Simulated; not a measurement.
## P_Ga (+1) in a 72-atom cell of GaN (P6_3mc)

Aim: the structure, spin and electronic states of P_Ga in GaN (P6_3mc) with charge +1. The model is a cell of 72 host atoms with 1 Ga taken out and 1 P put in.

Main program and level: unnamed code; plane-wave PAW DFT, r2SCAN; relaxation and single points of a defect supercell at fixed charge in a uniform background.

### 1. The starting structure

The cell holds 72 atoms: 35 Ga, 36 N and 1 P. Its edges and angles: a = 9.550 Å, b = 9.550 Å, c = 10.368 Å, α = 90.0°, β = 90.0°, γ = 120.0°. It derives from GaN (space group P6_3mc). Nearest the centre at fractional (0.444, 0.556, 0.500): P34 at 0.00 Å, N11 at 1.95 Å, N43 at 1.95 Å, N35 at 1.95 Å, N40 at 1.95 Å, Ga9 at 3.18 Å, Ga13 at 3.18 Å, Ga41 at 3.18 Å. The cell carries charge +1.

Coordinates:

```xyz
72
Lattice="9.5498 0.0000 0.0000 -4.7749 8.2704 0.0000 0.0000 0.0000 10.3677" Properties=species:S:1:pos:R:3 pbc="T T T"
Ga    1.5916    0.9189    2.5873
Ga    0.0000    1.8379    5.1792
N     1.5916    0.9189    4.5405
N     0.0000    1.8379    1.9486
Ga    1.5916    0.9189    7.7711
Ga    0.0000    1.8379   10.3630
N     1.5916    0.9189    9.7243
N     0.0000    1.8379    7.1324
Ga    0.0000    3.6757    2.5873
Ga   -1.5916    4.5947    5.1792
N     0.0000    3.6757    4.5405
N    -1.5916    4.5947    1.9486
Ga    0.0000    3.6757    7.7711
Ga   -1.5916    4.5947   10.3630
N     0.0000    3.6757    9.7243
N    -1.5916    4.5947    7.1324
Ga   -1.5916    6.4325    2.5873
Ga   -3.1833    7.3515    5.1792
N    -1.5916    6.4325    4.5405
N    -3.1833    7.3515    1.9486
Ga   -1.5916    6.4325    7.7711
Ga   -3.1833    7.3515   10.3630
N    -1.5916    6.4325    9.7243
N    -3.1833    7.3515    7.1324
Ga    4.7749    0.9189    2.5873
Ga    3.1833    1.8379    5.1792
N     4.7749    0.9189    4.5405
N     3.1833    1.8379    1.9486
Ga    4.7749    0.9189    7.7711
Ga    3.1833    1.8379   10.3630
N     4.7749    0.9189    9.7243
N     3.1833    1.8379    7.1324
Ga    3.1833    3.6757    2.5873
P     1.5916    4.5947    5.1792
N     3.1833    3.6757    4.5405
N     1.5916    4.5947    1.9486
Ga    3.1833    3.6757    7.7711
Ga    1.5916    4.5947   10.3630
N     3.1833    3.6757    9.7243
N     1.5916    4.5947    7.1324
Ga    1.5916    6.4325    2.5873
Ga    0.0000    7.3515    5.1792
N     1.5916    6.4325    4.5405
N     0.0000    7.3515    1.9486
Ga    1.5916    6.4325    7.7711
Ga    0.0000    7.3515   10.3630
N     1.5916    6.4325    9.7243
N     0.0000    7.3515    7.1324
Ga    7.9582    0.9189    2.5873
Ga    6.3665    1.8379    5.1792
N     7.9582    0.9189    4.5405
N     6.3665    1.8379    1.9486
Ga    7.9582    0.9189    7.7711
Ga    6.3665    1.8379   10.3630
N     7.9582    0.9189    9.7243
N     6.3665    1.8379    7.1324
Ga    6.3665    3.6757    2.5873
Ga    4.7749    4.5947    5.1792
N     6.3665    3.6757    4.5405
N     4.7749    4.5947    1.9486
Ga    6.3665    3.6757    7.7711
Ga    4.7749    4.5947   10.3630
N     6.3665    3.6757    9.7243
N     4.7749    4.5947    7.1324
Ga    4.7749    6.4325    2.5873
Ga    3.1833    7.3515    5.1792
N     4.7749    6.4325    4.5405
N     3.1833    7.3515    1.9486
Ga    4.7749    6.4325    7.7711
Ga    3.1833    7.3515   10.3630
N     4.7749    6.4325    9.7243
N     3.1833    7.3515    7.1324
```

Known beforehand: the electronic dielectric constant, (5.83, 5.83, 6.02), and the static one, (10.10, 10.10, 11.19), computed on the host (DFPT, PBEsol, on the r2SCAN cell), and a cell off the functional's own equilibrium shifts the ionic part.

The cell's shortest repeat is 9.5 Å.

The total moment is held at 1 μB.

### 2. Geometry, r2SCAN

Random displacements of about 0.05 Å break the site symmetry at the start, so that the relaxation can reach a distorted minimum if there is one. Forces are taken at one point at (¼, ¼, ¼). The cell holds 1 electron fewer than the neutral one, with a uniform background that keeps it neutral on the whole. The electron count is odd, so at least one spin is unpaired; this run locks the moment at 1 μB.

Input file qp1_M1.relax/input.yaml:

```yaml
crystal:
  lattice:
    - [9.54981763, 0.0, 0.0]
    - [-4.77490882, 8.27038467, 0.0]
    - [0.0, 0.0, 10.36766323]
  atoms:
    - { symbol: Ga, position: [0.22222222, 0.11111111, 0.24955312] }
    - { symbol: Ga, position: [0.11111111, 0.22222222, 0.49955312] }
    - { symbol: "N", position: [0.22222222, 0.11111111, 0.43794688] }
    - { symbol: "N", position: [0.11111111, 0.22222222, 0.18794688] }
    - { symbol: Ga, position: [0.22222222, 0.11111111, 0.74955312] }
    - { symbol: Ga, position: [0.11111111, 0.22222222, 0.99955312] }
    - { symbol: "N", position: [0.22222222, 0.11111111, 0.93794688] }
    - { symbol: "N", position: [0.11111111, 0.22222222, 0.68794688] }
    - { symbol: Ga, position: [0.22222222, 0.44444444, 0.24955312] }
    - { symbol: Ga, position: [0.11111111, 0.55555556, 0.49955312] }
    - { symbol: "N", position: [0.22222222, 0.44444444, 0.43794688] }
    - { symbol: "N", position: [0.11111111, 0.55555556, 0.18794688] }
    - { symbol: Ga, position: [0.22222222, 0.44444444, 0.74955312] }
    - { symbol: Ga, position: [0.11111111, 0.55555556, 0.99955312] }
    - { symbol: "N", position: [0.22222222, 0.44444444, 0.93794688] }
    - { symbol: "N", position: [0.11111111, 0.55555556, 0.68794688] }
    - { symbol: Ga, position: [0.22222222, 0.77777778, 0.24955312] }
    - { symbol: Ga, position: [0.11111111, 0.88888889, 0.49955312] }
    - { symbol: "N", position: [0.22222222, 0.77777778, 0.43794688] }
    - { symbol: "N", position: [0.11111111, 0.88888889, 0.18794688] }
    - { symbol: Ga, position: [0.22222222, 0.77777778, 0.74955312] }
    - { symbol: Ga, position: [0.11111111, 0.88888889, 0.99955312] }
    - { symbol: "N", position: [0.22222222, 0.77777778, 0.93794688] }
    - { symbol: "N", position: [0.11111111, 0.88888889, 0.68794688] }
    - { symbol: Ga, position: [0.55555556, 0.11111111, 0.24955312] }
    - { symbol: Ga, position: [0.44444444, 0.22222222, 0.49955312] }
    - { symbol: "N", position: [0.55555556, 0.11111111, 0.43794688] }
    - { symbol: "N", position: [0.44444444, 0.22222222, 0.18794688] }
    - { symbol: Ga, position: [0.55555556, 0.11111111, 0.74955312] }
    - { symbol: Ga, position: [0.44444444, 0.22222222, 0.99955312] }
    - { symbol: "N", position: [0.55555556, 0.11111111, 0.93794688] }
    - { symbol: "N", position: [0.44444444, 0.22222222, 0.68794688] }
    - { symbol: Ga, position: [0.55555556, 0.44444444, 0.24955312] }
    - { symbol: P, position: [0.44444444, 0.55555556, 0.49955312] }
    - { symbol: "N", position: [0.55555556, 0.44444444, 0.43794688] }
    - { symbol: "N", position: [0.44444444, 0.55555556, 0.18794688] }
    - { symbol: Ga, position: [0.55555556, 0.44444444, 0.74955312] }
    - { symbol: Ga, position: [0.44444444, 0.55555556, 0.99955312] }
    - { symbol: "N", position: [0.55555556, 0.44444444, 0.93794688] }
    - { symbol: "N", position: [0.44444444, 0.55555556, 0.68794688] }
    - { symbol: Ga, position: [0.55555556, 0.77777778, 0.24955312] }
    - { symbol: Ga, position: [0.44444444, 0.88888889, 0.49955312] }
    - { symbol: "N", position: [0.55555556, 0.77777778, 0.43794688] }
    - { symbol: "N", position: [0.44444444, 0.88888889, 0.18794688] }
    - { symbol: Ga, position: [0.55555556, 0.77777778, 0.74955312] }
    - { symbol: Ga, position: [0.44444444, 0.88888889, 0.99955312] }
    - { symbol: "N", position: [0.55555556, 0.77777778, 0.93794688] }
    - { symbol: "N", position: [0.44444444, 0.88888889, 0.68794688] }
    - { symbol: Ga, position: [0.88888889, 0.11111111, 0.24955312] }
    - { symbol: Ga, position: [0.77777778, 0.22222222, 0.49955312] }
    - { symbol: "N", position: [0.88888889, 0.11111111, 0.43794688] }
    - { symbol: "N", position: [0.77777778, 0.22222222, 0.18794688] }
    - { symbol: Ga, position: [0.88888889, 0.11111111, 0.74955312] }
    - { symbol: Ga, position: [0.77777778, 0.22222222, 0.99955312] }
    - { symbol: "N", position: [0.88888889, 0.11111111, 0.93794688] }
    - { symbol: "N", position: [0.77777778, 0.22222222, 0.68794688] }
    - { symbol: Ga, position: [0.88888889, 0.44444444, 0.24955312] }
    - { symbol: Ga, position: [0.77777778, 0.55555556, 0.49955312] }
    - { symbol: "N", position: [0.88888889, 0.44444444, 0.43794688] }
    - { symbol: "N", position: [0.77777778, 0.55555556, 0.18794688] }
    - { symbol: Ga, position: [0.88888889, 0.44444444, 0.74955312] }
    - { symbol: Ga, position: [0.77777778, 0.55555556, 0.99955312] }
    - { symbol: "N", position: [0.88888889, 0.44444444, 0.93794688] }
    - { symbol: "N", position: [0.77777778, 0.55555556, 0.68794688] }
    - { symbol: Ga, position: [0.88888889, 0.77777778, 0.24955312] }
    - { symbol: Ga, position: [0.77777778, 0.88888889, 0.49955312] }
    - { symbol: "N", position: [0.88888889, 0.77777778, 0.43794688] }
    - { symbol: "N", position: [0.77777778, 0.88888889, 0.18794688] }
    - { symbol: Ga, position: [0.88888889, 0.77777778, 0.74955312] }
    - { symbol: Ga, position: [0.77777778, 0.88888889, 0.99955312] }
    - { symbol: "N", position: [0.88888889, 0.77777778, 0.93794688] }
    - { symbol: "N", position: [0.77777778, 0.88888889, 0.68794688] }
  host:
    repeats: [3, 3, 2]
    atoms:
      - { symbol: Ga, position: [0.66666667, 0.33333333, 0.49910624] }
      - { symbol: Ga, position: [0.33333333, 0.66666667, 0.99910624] }
      - { symbol: "N", position: [0.66666667, 0.33333333, 0.87589376] }
      - { symbol: "N", position: [0.33333333, 0.66666667, 0.37589376] }
total_charge: 1
basis:
  ecutwfc: 500
  xc_grid: 2
hamiltonian:
  xc: r2scan
  pseudopotentials: { kind: paw, paw: { folder: soft_1 } }
kpoints:
  mp_grid: { grid: [1, 1, 1], shift: [0.25, 0.25, 0.25] }
magnetization:
  spin_polarized: true
  initial_magnetization: 1
  spin_locking: { lock_magnetization: hard }
scf:
  occupations: { method: fixed }
  max_iter: 80
output:
  forces: true
  charged_corrections:
    epsilon: [5.83, 5.83, 6.02]
    static_epsilon: [10.1, 10.1, 11.19]
    defect_position: [0.444444, 0.555556, 0.499553]
relax:
  f_tol: 0.02
  max_steps: 80
  random_displacement: { amplitude: 0.05, seed: 3168 }
checkpoint:
  write: "../qp1_M1.relax.run"
  compress: false
  write_wavefunctions: true
  write_every: 100000
```

On the command line:

```bash
$ dft run input.yaml --threads 8 --pin off --max-ram 15073MiB --backend cpu --events-out ev --progress --plain --runs-dir out
```

Numbers of over 12 decimals in the logs are rounded to 6 here.

Log:

```text
[... repeated set-up lines and file paths are left out, and long positions are rounded to six places ...]
Warning: This run holds its total moment fixed (magnetization.spin_locking.lock_magnetization: hard) and mixes its density by anderson or broyden (scf.mixing.algorithm, typed or taken by auto). [...]
Engine: dft, aarch64-unknown-linux-gnu
Pseudopotentials: kind: paw
Pseudopotential: Ga, paw, valence charge 13, recommended cutoff 500 eV (meta_gga), soft_1/Ga.paw
Pseudopotential: N, paw, valence charge 5, recommended cutoff 500 eV (meta_gga), soft_1/N.paw
Pseudopotential: P, paw, valence charge 5, recommended cutoff 500 eV (meta_gga), soft_1/P.paw
Functional definition: r2SCAN
  parameter k0 = 0.174
  parameter k1 = 0.065
  parameter a1 = 4.9479
  exchange = r2scan_x(k0 = k0, k1 = k1, a1 = a1)
  correlation = r2scan_c
Crystal: 72 atoms, lattice volume = 818.845 Å³
Basis set: ecut = 500 eV, 20899 PW (Γ), exchange–correlation on 144×144×160 points (8 copies of the dense FFT grid, shifted against one another)
Bands: 392, of which v1, the nominal top of the filled ones, is band 320 counted from 1 (319 counted from 0)
Symmetry: 1 space group operations
k-points: 1
Non-local potential: Ga, projectors of the file, l = 0: 2, l = 1: 2, l = 2: 3, l = 3: 1
Non-local potential: N, projectors of the file, l = 0: 2, l = 1: 2, l = 2: 1
Non-local potential: P, projectors of the file, l = 0: 2, l = 1: 2, l = 2: 1
PAW form: soft (Blöchl's): semilocal exchange-correlation on the pseudo side does not see the compensation charge
PAW frozen core: Ga, regenerated for the run's functional (the file was generated under x = pbe(κ = 0.804, μ = 0.219515), c = pbe(β = 0.066725))
PAW frozen core: N, regenerated for the run's functional (the file was generated under x = pbe(κ = 0.804, μ = 0.219515), c = pbe(β = 0.066725))
PAW frozen core: P, regenerated for the run's functional (the file was generated under x = pbe(κ = 0.804, μ = 0.219515), c = pbe(β = 0.066725))
PAW one-centre angular grid: Ga, 590 points (default); XC on 160 Gauss nodes
PAW one-centre angular grid: N, 302 points (default); XC on 160 Gauss nodes
PAW one-centre angular grid: P, 302 points (default); XC on 160 Gauss nodes
Initial density: superposition of atomic densities (chi_scale 0.1, normalization cell, long waves kept (reshape's long-wave potential 0.29 eV rms))
Starting moments: Σ|m| = 1 μB on 72 of 72 sites
Initial wavefunctions: pseudopotential atomic-orbital guess
Functional: x = r2scan, c = r2scan; τ floored in thin density (d = 2e-4 eV/Å³)
SCF iter   1: F=—  HF=-147350.362458 eV  |F-HF|=—  |Δ(HF+E_count)|=         —  Δρ=6.21e-2 (↑6.03e-2 ↓6.21e-2)  dr2=1.15e2  dr2_τ=2.58e0  dr2_m=2.02e-2  M=1.000 μB ∫|m|=1.035 μB  β_m=1.20  ethr=3.10e-3  ⟨swp⟩=5.0  Hψ=2070  notcnv=0  defer=138
preconditioner: auto → Resta (q_TF=auto, 2.618 Å⁻¹)  ε∞=4.3  [insulator: Δε(μ)=0.774 eV  Ē_g=18.023 eV  n_scr=236 (ndim 8)  ℏωp=32.8 eV  f_vac=0.000  ε∞_Penn≈4.3]
spin=Collinear: Resta preconditioning applied to the charge; magnetization (m = ρ↑ − ρ↓) channel mixes plain (no charge-response kernel on spin).
SCF iter   2: F=—  HF=-147330.729202 eV  |F-HF|=—  |Δ(HF+E_count)|=    1.96e1  Δρ=3.86e-2 (↑3.86e-2 ↓3.83e-2)  dr2=3.90e1  dr2_τ=1.47e-1  dr2_m=3.80e-2  M=1.000 μB ∫|m|=1.101 μB  β_m=1.20  ethr=3.10e-3  ⟨swp⟩=2.5  Hψ=1493  notcnv=0  defer=138  κ⁻¹=1.0e0(r=1)
SCF iter   3: F=—  HF=-147326.397272 eV  |F-HF|=—  |Δ(HF+E_count)|=    4.33e0  Δρ=1.75e-2 (↑1.72e-2 ↓1.75e-2)  dr2=5.50e0  dr2_τ=3.40e-2  dr2_m=7.12e-3  M=1.000 μB ∫|m|=1.318 μB  β_m=1.20  ethr=3.10e-3  ⟨swp⟩=3.5  Hψ=1841  notcnv=0  defer=140  κ⁻¹=6.3e-2(r=2)
SCF iter   4: F=—  HF=-147326.148072 eV  |F-HF|=—  |Δ(HF+E_count)|=   2.49e-1  Δρ=9.93e-3 (↑9.93e-3 ↓9.79e-3)  dr2=1.87e0  dr2_τ=1.61e-2  dr2_m=1.36e-3  M=1.000 μB ∫|m|=1.228 μB  β_m=1.20  ethr=8.61e-4  ⟨swp⟩=2.5  Hψ=863  notcnv=0  defer=141  κ⁻¹=1.0e-2(r=3)
SCF iter   5: F=—  HF=-147326.023480 eV  |F-HF|=—  |Δ(HF+E_count)|=   1.25e-1  Δρ=2.52e-3 (↑2.52e-3 ↓2.25e-3)  dr2=1.36e-1  dr2_τ=1.52e-3  dr2_m=1.75e-3  M=1.000 μB ∫|m|=1.198 μB  β_m=1.20  ethr=2.93e-4  ⟨swp⟩=2.5  Hψ=1082  notcnv=0  defer=141  κ⁻¹=9.6e-4(r=4)
SCF iter   6: F=—  HF=-147326.071873 eV  |F-HF|=—  |Δ(HF+E_count)|=   4.84e-2  Δρ=1.92e-3 (↑1.79e-3 ↓1.92e-3)  dr2=5.41e-2  dr2_τ=3.24e-4  dr2_m=2.69e-4  M=1.000 μB ∫|m|=1.192 μB  β_m=1.20  ethr=2.12e-5  ⟨swp⟩=4.0  Hψ=1297  notcnv=0  defer=141  κ⁻¹=3.0e-4(r=5)
SCF iter   7: F=—  HF=-147326.099477 eV  |F-HF|=—  |Δ(HF+E_count)|=   2.76e-2  Δρ=1.05e-3 (↑1.05e-3 ↓9.34e-4)  dr2=1.55e-2  dr2_τ=9.11e-5  dr2_m=1.50e-4  M=1.000 μB ∫|m|=1.189 μB  β_m=1.20  ethr=8.46e-6  ⟨swp⟩=3.5  Hψ=1296  notcnv=0  defer=141  κ⁻¹=1.1e-4(r=6)
SCF iter   8: F=—  HF=-147326.104608 eV  |F-HF|=—  |Δ(HF+E_count)|=   5.13e-3  Δρ=2.85e-4 (↑2.74e-4 ↓2.85e-4)  dr2=1.71e-3  dr2_τ=1.27e-5  dr2_m=6.25e-5  M=1.000 μB ∫|m|=1.184 μB  β_m=1.20  ethr=2.43e-6  ⟨swp⟩=2.0  Hψ=1291  notcnv=0  defer=141  κ⁻¹=2.6e-5(r=7)
SCF iter   9: F=—  HF=-147326.105356 eV  |F-HF|=—  |Δ(HF+E_count)|=   7.48e-4  Δρ=1.22e-4 (↑1.22e-4 ↓1.12e-4)  dr2=3.42e-4  dr2_τ=2.53e-6  dr2_m=7.81e-6  M=1.000 μB ∫|m|=1.186 μB  β_m=1.20  ethr=2.67e-7  ⟨swp⟩=2.5  Hψ=1428  notcnv=0  defer=141  κ⁻¹=6.2e-6(r=8)
[...]
relax step  11: F+E_penalty+E_count = -147328.38886422 eV  Δ(F+E_penalty+E_count) = -1.561e-4 eV  max|allowed force component| = 1.645e-2 eV/Å  Δτ_max = 0.0030 Å  (7 SCF iters, accepted)
NSCF: frozen V_eff on 1 k-points
the band table was solved once a step of the walk had ended and its energy, with any forces and stress, was formed, with the checks that follow a solve (2965 applications of the Hamiltonian). They found nothing against the state; [...]
iter 1 solved again at ethr=5.63e-12 eV; its pass at ethr=3.10e-3 eV (dr2=3.60e-8 eV) is discarded
SCF iter   1: F=—  HF=-147328.388864 eV  |F-HF|=—  |Δ(HF+E_count)|=         —  Δρ=1.15e-6 (↑1.15e-6 ↓1.10e-6)  dr2=3.58e-8  dr2_τ=2.86e-10  dr2_m=7.48e-10  M=1.000 μB ∫|m|=1.165 μB  β_m=1.20  ethr=5.63e-12  ⟨swp⟩=2.0  Hψ=2796  notcnv=0
SCF iter   2: F=-147328.388864 eV  HF=-147328.388864 eV  |F-HF|=7.48e-9  |Δ(HF+E_count)|=   8.27e-9  Δρ=7.63e-7 (↑7.63e-7 ↓7.59e-7)  dr2=1.86e-8  dr2_τ=1.01e-10  dr2_m=5.38e-11  M=1.000 μB ∫|m|=1.165 μB  ethr=5.60e-12  ⟨swp⟩=3.5  Hψ=1785  notcnv=0
SCF 12 converged in 2 iterations: F = -147328.388864 eV  dr2 = 1.86e-8
NSCF: frozen V_eff on 1 k-points
the band table was solved once a step of the walk had ended and its energy, with any forces and stress, was formed, with the checks that follow a solve (2218 applications of the Hamiltonian). They found nothing against the state; [...]
SCF converged after 2 iterations
Stability not checked: this state was not tested for a lower state beside it, because the mixer in use, unlike msr1, does not test its closes by its own steps (another_mixer; see scf.mixing.algorithm and scf.lower_state_search)
Magnetization: 1.0000 μB (320.0000 up, 319.0000 down)
Absolute magnetization: 1.1683 μB (∫|ρ↑−ρ↓|, with the PAW one-centre terms)
Spin contamination: 0.0064 ħ² per cell (⟨S²⟩ above its minimum at these occupations)
Per-site moments (μB) at R_I (Å): [(8.258955826025011e-5, 0.800718), (-0.00148539, 0.783308), (-0.00157228, 0.795931), [... 69 left out ...]
Free energy (F): -147328.388864 eV
Harris-Foulkes:  -147328.388864 eV  (|F-HF|=7.48e-9)
Internal energy: -147328.388864 eV  (E = F + TS)
E sigma→0 (E₀):  -147328.388864 eV
Fermi energy:    11.685733 (↑ 11.685733, ↓ 9.118616) eV
--- Per-component energies (eV) ---
  E_band       = -537.458047
  E_kinetic    = 8600.219451
  E_local      = -50449.151678  (includes V_loc(G=0)·N_el)
  E_nonlocal   = -1792.234421
  E_hartree    = 31859.139556
  E_xc         = -4172.186380
  E_vxc        = -5036.125066  (∫ρ·V_xc dr)
  E_paw        = -75644.686450  (= ΣΔE_a)
  E_vpaw       = -15852.823597  (= ΣTr[D̂ρ^β])
  E_aug_tail   = 0.000838  (compensation charges beyond the density's cutoff)
  E_vtau       = 274.376947  (kinetic-family band-sum trace: ∫τ·v_τ [+ j·A + Jᵃ·Aᵃ] dr)
  E_ewald      = -55705.477318
  E_core_change = -24.012462  (= ΣΔE_core)
  E_smearing   = -0.000000  (= −TS)
  E_closure    = 0.000000  (closes the sum)
  E_deformation_potential = 18.021762  (in the stress; not in F)
  Σ components = -147328.388864   (vs F -147328.388864, Δ=0.00e0)
--- Forces (eV/Å), atoms counted from 1 ---
  atom   1  Ga    -0.00187123    -0.00176725     0.00227694
  atom   2  Ga     0.00053074     0.00172259     0.00070583
  [... 6 atoms left out ...]
  atom   9  Ga    -0.00102748     0.00171645     0.00029382
  [... 1 atom left out ...]
  atom  11  N     -0.00240962    -0.00116974     0.00149265
  [... 1 atom left out ...]
  atom  13  Ga     0.00491050    -0.00032748    -0.00214927
  [... 19 atoms left out ...]
  atom  33  Ga     0.00031014    -0.00086257    -0.00231258
  atom  34  P     -0.00327101    -0.00436022     0.01649694
  atom  35  N      0.00554765    -0.00339098    -0.00122909
  [... 4 atoms left out ...]
  atom  40  N     -0.00220022     0.00034143    -0.00852466
  atom  41  Ga    -0.00363764     0.00131509    -0.00243157
  [... 1 atom left out ...]
  atom  43  N     -0.00140741     0.00551715    -0.00016580
  [... 1 atom left out ...]
  atom  45  Ga    -0.00171049    -0.00365429    -0.00092467
  [... 27 atoms left out ...]
  max |Σ_I F_I| component: 2.30e-3 eV/Å
--- Charged-cell corrections in eV (Makov–Payne, q = +1.000 e, ε = [10.100, 10.100, 11.190]) ---
  F (periodic)     = -147328.388864  (uncorrected; the corrections below are reported, never added to it)
  E_corr1          = +0.209877  (monopole, q²α_M/2ε̄L, of the cell on which ε is isotropic)
  F Makov-Payne    = -147328.178987  (F + E_corr1; no measured alignment; for a localised charge, not one spread in a band: unchecked)
  no potential alignment in this run, which stands beside a crystal: run the host's input off dft write-host-input, and read the two finished runs by dft place-levels (neither reads a slab, a wire or a sheet, whose cell leaves a vacuum)
--- Band table (eV) ---
  k-point 0 ↑: bands = ["-8.5485", "-7.0965", "-6.9731", "-6.9700", [... 384 left out ...] "18.4782", "18.5926", "18.6424", "18.7825"]
  k-point 0 ↓: bands = ["-8.4062", "-7.0849", "-6.9548", "-6.9385", [... 384 left out ...] "18.5102", "18.6191", "18.6699", "18.8281"]
--- Relaxed structure (11 steps of the walk, 9 accepted, 0 SCFs on fresh bases) ---
  F+E_penalty+E_count = -147328.38886422 eV   max|allowed force component| = 1.645e-2 eV/Å
  atoms:
    - { symbol: Ga, position: [0.221246, 0.111759, 0.249410] }
    - { symbol: Ga, position: [0.105641, 0.219834, 0.498522] }
    [... 6 atoms left out ...]
    - { symbol: Ga, position: [0.214311, 0.440871, 0.245917] }
    [... 1 atom left out ...]
    - { symbol: N, position: [0.189769, 0.430199, 0.427736] }
    [... 1 atom left out ...]
    - { symbol: Ga, position: [0.223702, 0.445504, 0.745049] }
    [... 19 atoms left out ...]
    - { symbol: Ga, position: [0.553248, 0.447024, 0.249536] }
    - { symbol: P, position: [0.452914, 0.558314, 0.506010] }
    - { symbol: N, position: [0.553132, 0.461458, 0.447737] }
    [... 4 atoms left out ...]
    - { symbol: N, position: [0.457565, 0.562635, 0.674644] }
    - { symbol: Ga, position: [0.552273, 0.772125, 0.249693] }
    [... 1 atom left out ...]
    - { symbol: N, position: [0.549312, 0.755729, 0.447985] }
    [... 1 atom left out ...]
    - { symbol: Ga, position: [0.562469, 0.784660, 0.751138] }
    [... 27 atoms left out ...]
```

Wall time 6.5 min (8 threads of Arm Neoverse V2, shared host); peak memory 5 GiB.

(Part 1 of 2 ends here.)

[Logs are printed without paths, hosts, clocks, repeated set-up lines and the standing remarks that a program may print on its own settings, such as how far it seeks lower states.]

[Hosts, paths, dates, database ids (printed as entryN), source tags and the programs' standing remarks are cut or masked in the printed files.]

[A defect's name tells the site on which it was built; relaxed atoms can leave that site.]

[For some hosts the program warned that the k-mesh of the response run may be too coarse for force constants and the static dielectric constant; such warnings are not shown here.]
